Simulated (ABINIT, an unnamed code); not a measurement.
# BaSnF6 (R-3): Bethe-Salpeter spectra with ABINIT, part 2 of 2

Aim: the absorption spectrum of BaSnF6 (R-3) with electron-hole interaction, and what each part of the kernel does.

ABINIT 10.8.3 and the unnamed code; PBEsol and many-body steps on it, plane waves. Known limits of the many-body steps: not at the basis limit; exchange with frozen shells missing; no spin-orbit coupling; coarse k mesh; bindings not settled in the k mesh.

So far. Step 12 (Empty states on the mesh, 4×4×4 mesh, 53 bands): On this mesh the gap is 5.413 eV.

### 13. Denser, shifted k mesh (4×4×4) (continued)

The ε₂ has structure finer than the step of the table below, so its rows give means over 0.5 eV, whole bins alone (the curve runs from 0 to 15 eV). Peaks (eV: height): BSE 7.60: 2.40, 8.10: 2.23, 10.40: 1.66, 11.40: 4.65; no electron-hole interaction 10.70: 1.27, 14.00: 3.01; Kohn-Sham, no shift 6.90: 1.27, 10.30: 3.00.

Mean over the three Cartesian directions of q; broadening 0.15 eV; transition window only. Limits: finite bands, cutoff and mesh; exchange with frozen shells missing; no spin-orbit coupling; exciton not shown settled in the k mesh. Table of ε₂ by photon energy; means over each step:

| photon energy (eV) | BSE | no electron-hole interaction | Kohn-Sham, no shift |
| --- | --- | --- | --- |
| 0.5 | 9.3e-4 | 4.7e-4 | 0.00147 |
| 1.0 | 0.00191 | 9.5e-4 | 0.00302 |
| 1.5 | 0.00294 | 0.00147 | 0.00473 |
| 2.0 | 0.00412 | 0.00199 | 0.00673 |
| 2.5 | 0.00545 | 0.00259 | 0.00918 |
| 3.0 | 0.00705 | 0.00323 | 0.0124 |
| 3.5 | 0.00904 | 0.00398 | 0.0168 |
| 4.0 | 0.0116 | 0.00481 | 0.0238 |
| 4.5 | 0.0151 | 0.00581 | 0.0364 |
| 5.0 | 0.0203 | 0.00700 | 0.0724 |
| 5.5 | 0.0285 | 0.00849 | 0.259 |
| 6.0 | 0.0437 | 0.0104 | 0.647 |
| 6.5 | 0.0793 | 0.0129 | 1.07 |
| 7.0 | 0.228 | 0.0165 | 1.21 |
| 7.5 | 1.46 | 0.0218 | 0.925 |
| 8.0 | 1.69 | 0.0308 | 0.538 |
| 8.5 | 0.568 | 0.0504 | 0.613 |
| 9.0 | 0.365 | 0.146 | 1.76 |
| 9.5 | 0.679 | 0.411 | 2.47 |
| 10.0 | 1.20 | 0.927 | 2.72 |
| 10.5 | 1.41 | 1.18 | 2.77 |
| 11.0 | 1.50 | 1.12 | 2.05 |
| 11.5 | 3.72 | 0.679 | 1.16 |
| 12.0 | 2.28 | 0.498 | 0.682 |
| 12.5 | 1.31 | 1.04 | 0.397 |
| 13.0 | 1.02 | 2.38 | 0.371 |
| 13.5 | 0.735 | 2.50 | 0.260 |
| 14.0 | 0.527 | 2.91 | 0.0876 |
| 14.5 | 0.428 | 2.43 | 0.0876 |

### 14. Window without empty bands

Contents of run.abi:

```
acell 3*1.0 Angstrom
rprim 
  3.701286472037 2.136938740979 2.468737320700
  -3.701286472037 2.136938740979 2.468737320700
  0.000000000000 -4.273877481957 2.468737320700
ntypat 3
znucl 56 50 9
natom 8
typat 1 2 3 3 3 3 3 3
xred 
  0.000000000000 0.000000000000 0.000000000000
  0.500000000000 0.500000000000 0.500000000000
  0.270237980000 0.163880790000 0.569378450000
  0.569378450000 0.270237980000 0.163880790000
  0.836119210000 0.430621550000 0.729762020000
  0.430621550000 0.729762020000 0.836119210000
  0.729762020000 0.836119210000 0.430621550000
  0.163880790000 0.569378450000 0.270237980000
pp_dirpath "pseudos"
pseudos "Ba.upf, Sn.upf, F.upf"
ecut 36
ngkpt 2 2 2
nshiftk 1
shiftk 0 0 0
kptopt 1
chksymbreak 0
istwfk *1
occopt 1
irdwfk 1
optdriver 99
bs_calctype 1
mbpt_sciss 3.740 eV
bs_loband 20
nband 33
bs_exchange_term 1
bs_coulomb_term 11
bs_coupling 0
bs_algorithm 1
bs_freq_mesh 0 12 0.1 eV
zcut 0.15 eV
ecuteps 3.6
ecutwfn 18
inclvkb 2
irdscr 1
indata_prefix "in"
outdata_prefix "out"
tmpdata_prefix "tmp"
```

Launch:

```bash
$ OMP_NUM_THREADS=1 mpirun -n 4 abinit run.abi > log
```

The run stopped with an error.

The program's words: BSp%nbnds cannot be smaller than homo while BSp%nbnds = 33 and Dtset%nelect =    66.00

The fault put into this input: window without empty bands.

### 15. The runs together

| run | mesh | transitions | broadening (eV) | direct gap (eV) | lowest state (eV) | binding (eV) | mesh cell's term (eV) | tallest peak (eV) | height |
| --- | --- | --- | --- | --- | --- | --- | --- | --- | --- |
| excitons | 2×2×2 | 720 | 0.15 | 9.048 | 6.878 | 2.170 | 1.736 | 11.10 | 4.91 |
| triplet (no exchange term) | 2×2×2 | 272 | 0.15 | 9.048 | 6.852 | 2.196 | 1.736 | - | - |
| beyond Tamm-Dancoff | 2×2×2 | 272 | 0.15 | 9.048 | 6.910 | 2.138 | 1.736 | 11.10 | 2.33 |
| model screening | 2×2×2 | 720 | 0.15 | 9.048 | - | - | 1.690 | 11.20 | 4.38 |
| denser, shifted k mesh (4×4×4) | 4×4×4 | 6912 | 0.15 | 9.164 | - | - | 0.845 | 11.40 | 4.65 |
| denser, shifted k mesh (4×4×4) | 4×4×4 | 6912 | 0.15 | 9.164 | - | - | 0.845 | 11.40 | 4.65 |

### 16. Outcome

* excitons: lowest state 6.878 eV (not settled in the k mesh)
* triplet (no exchange term): lowest state 6.852 eV (not settled in the k mesh)
* beyond Tamm-Dancoff: lowest state 6.910 eV (not settled in the k mesh)
* model screening: tallest peak 11.2 eV
* denser, shifted k mesh (4×4×4): tallest peak 11.4 eV
* denser, shifted k mesh (4×4×4): tallest peak 11.4 eV

**Reading.** On the 2×2×2 mesh the lowest exciton lies at 6.878 eV, 2.170 eV below the direct gap; one cell of the mesh carries a screened Coulomb term of 1.74 eV by a cubic estimate, rough for this lattice, so this binding is not shown settled. That state is dark or weak; the first strong one lies at 7.197 eV. Bindings below are those of the lowest state. Triplet (no exchange term), against «excitons (2×2×2)»: the lowest state moves by −0.026 eV (keys changed: bs_loband, nband, bs_exchange_term and bs_freq_mesh). Triplets are dark. Beyond Tamm-Dancoff, against «excitons (2×2×2)»: the lowest state moves by +0.032 eV (keys changed: bs_loband, nband, bs_coupling and bs_freq_mesh). Model screening, against «excitons (2×2×2)»: the tallest peak goes from 11.10 eV to 11.20 eV (keys changed: bs_coulomb_term, bs_algorithm, irdscr, mdf_epsinf, irdden, bs_haydock_niter and bs_haydock_tol). Denser, shifted k mesh (4×4×4), against «model screening (2×2×2)»: the tallest peak goes from 11.20 eV to 11.40 eV (keys changed: ngkpt, shiftk, kptopt, nband, ecuteps and the band window). Denser, shifted k mesh (4×4×4), against «denser, shifted k mesh (4×4×4)»: the tallest peak stays. For «beyond Tamm-Dancoff» the program prints the energy to 0.01 eV alone, so further digits and smaller shifts mean nothing. A rigid shift treats all transitions alike. In the G0W0 table the openings from the upper filled bands to the empty bands at the same k run from +3.62 to +4.13 eV (median +3.88), where the shift is +3.74 eV, so peaks stand off by such differences. Lines within a few meV of each other can be one level split by numerical noise, or distinct levels. Screening is static and electronic alone, and only transitions inside the band window count. The 2×2×2 mesh is coarse for this cell, which bears on the long-range parts of exchange and screening. The norm-conserving file of at least one element keeps a d shell over frozen s and p shells of the same row. Exchange with those shells is missing from the self-energy, an error of 0.3 to 0.9 eV in cases checked, whose sign depends on which edge lies on those atoms. The many-body steps are scalar-relativistic: spin-orbit coupling is not in them.

[Paths, hosts, dates, memory and timing lines, banners, echoed tables and standing remarks are left out of the program output.]

[Logs are printed without paths, hosts, clocks, repeated set-up lines and the standing remarks that a program may print on its own settings, such as how far it seeks lower states.]

[Runs of the session that timed out or met a known fault of the program may be left out.]

[Hosts, paths, dates, database ids (printed as entryN), source tags and the programs' standing remarks are cut or masked in the printed files.]

[G0W0 gaps are taken among the corrected bands and points alone; a level outside them can change the order at an edge.]

[Where the unnamed code stands beside ABINIT at settings called matched, ABINIT's density can come from a denser mesh and the files from another edition; pairs whose starting gaps differed by over 0.03 eV were left out, so agreement reads better than it is.]
